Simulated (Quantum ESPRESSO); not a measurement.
## NaI: pressure against volume, fitted and tested on a withheld row

System: NaI, 1 Na and 1 I in the cell, space group Fm-3m. From the study “NaI (Fm-3m): from strain to phonon shift”.

Method: DFT LDA, scalar-relativistic, plane waves, PseudoDojo norm-conserving pseudopotentials (Quantum ESPRESSO 7.5). Settings shared by all rows: cutoff 97 Ry, 8×8×8 k-mesh, fixed occupations, SCF threshold 1.00e-12 Ry.

Each row is one run; the cell is scaled evenly and the fractional positions agree within 0.0002.

Computed values, one withheld (times on 4 MPI ranks of Arm Neoverse V1, shared host):

```tsv
volume (Å³/atom)	pressure (GPa)	time
28.864	1.481	13 s
29.786	0.674	14 s
30.707	-0.005	14 s
31.628	?	14 s
32.549	-1.053	14 s
```

Choose a law, fit it, and give the withheld pressure (volume = 31.628 Å³/atom).

**Law.** The bulk modulus is B = −dP/d ln V, and it changes with volume, so the pressure is fitted as a parabola in u = ln(V/30.707). In symbols, P = c0 + c1 u + c2 u², with pressure in GPa.

**Fit.** Least squares on 4 rows gives c0 = -0.00683, c1 = -20.8963 and c2 = 50.5303.

```tsv
volume (Å³/atom)	u	computed	fit	computed − fit
28.864	-0.061895	1.481	1.4801	0.0009
29.786	-0.030452	0.674	0.6764	-0.0024
30.707	0	-0.005	-0.0068	0.0018
32.549	0.058256	-1.053	-1.0527	-0.0003
```

At V = 30.707, where u = 0, the slope gives B = −dP/d ln V = 20.9 GPa. The fit crosses zero pressure at u = -3.3e-4, V = 30.7 Å³/atom.

**Prediction.** At volume = 31.628 Å³/atom, u = 0.029552, so the law predicts -0.5802 GPa. The computed value is -0.574 GPa, 0.0062 above the prediction (1.1 % of it). The row lies between fitted rows, so this is an interpolation.

[Host names and launcher messages were left out of these logs when they were recorded.]

[Logs are printed without paths, hosts, clocks, repeated set-up lines and the standing remarks that a program may print on its own settings, such as how far it seeks lower states.]

[Hosts, paths, dates, database ids (printed as entryN), source tags and the programs' standing remarks are cut or masked in the printed files.]
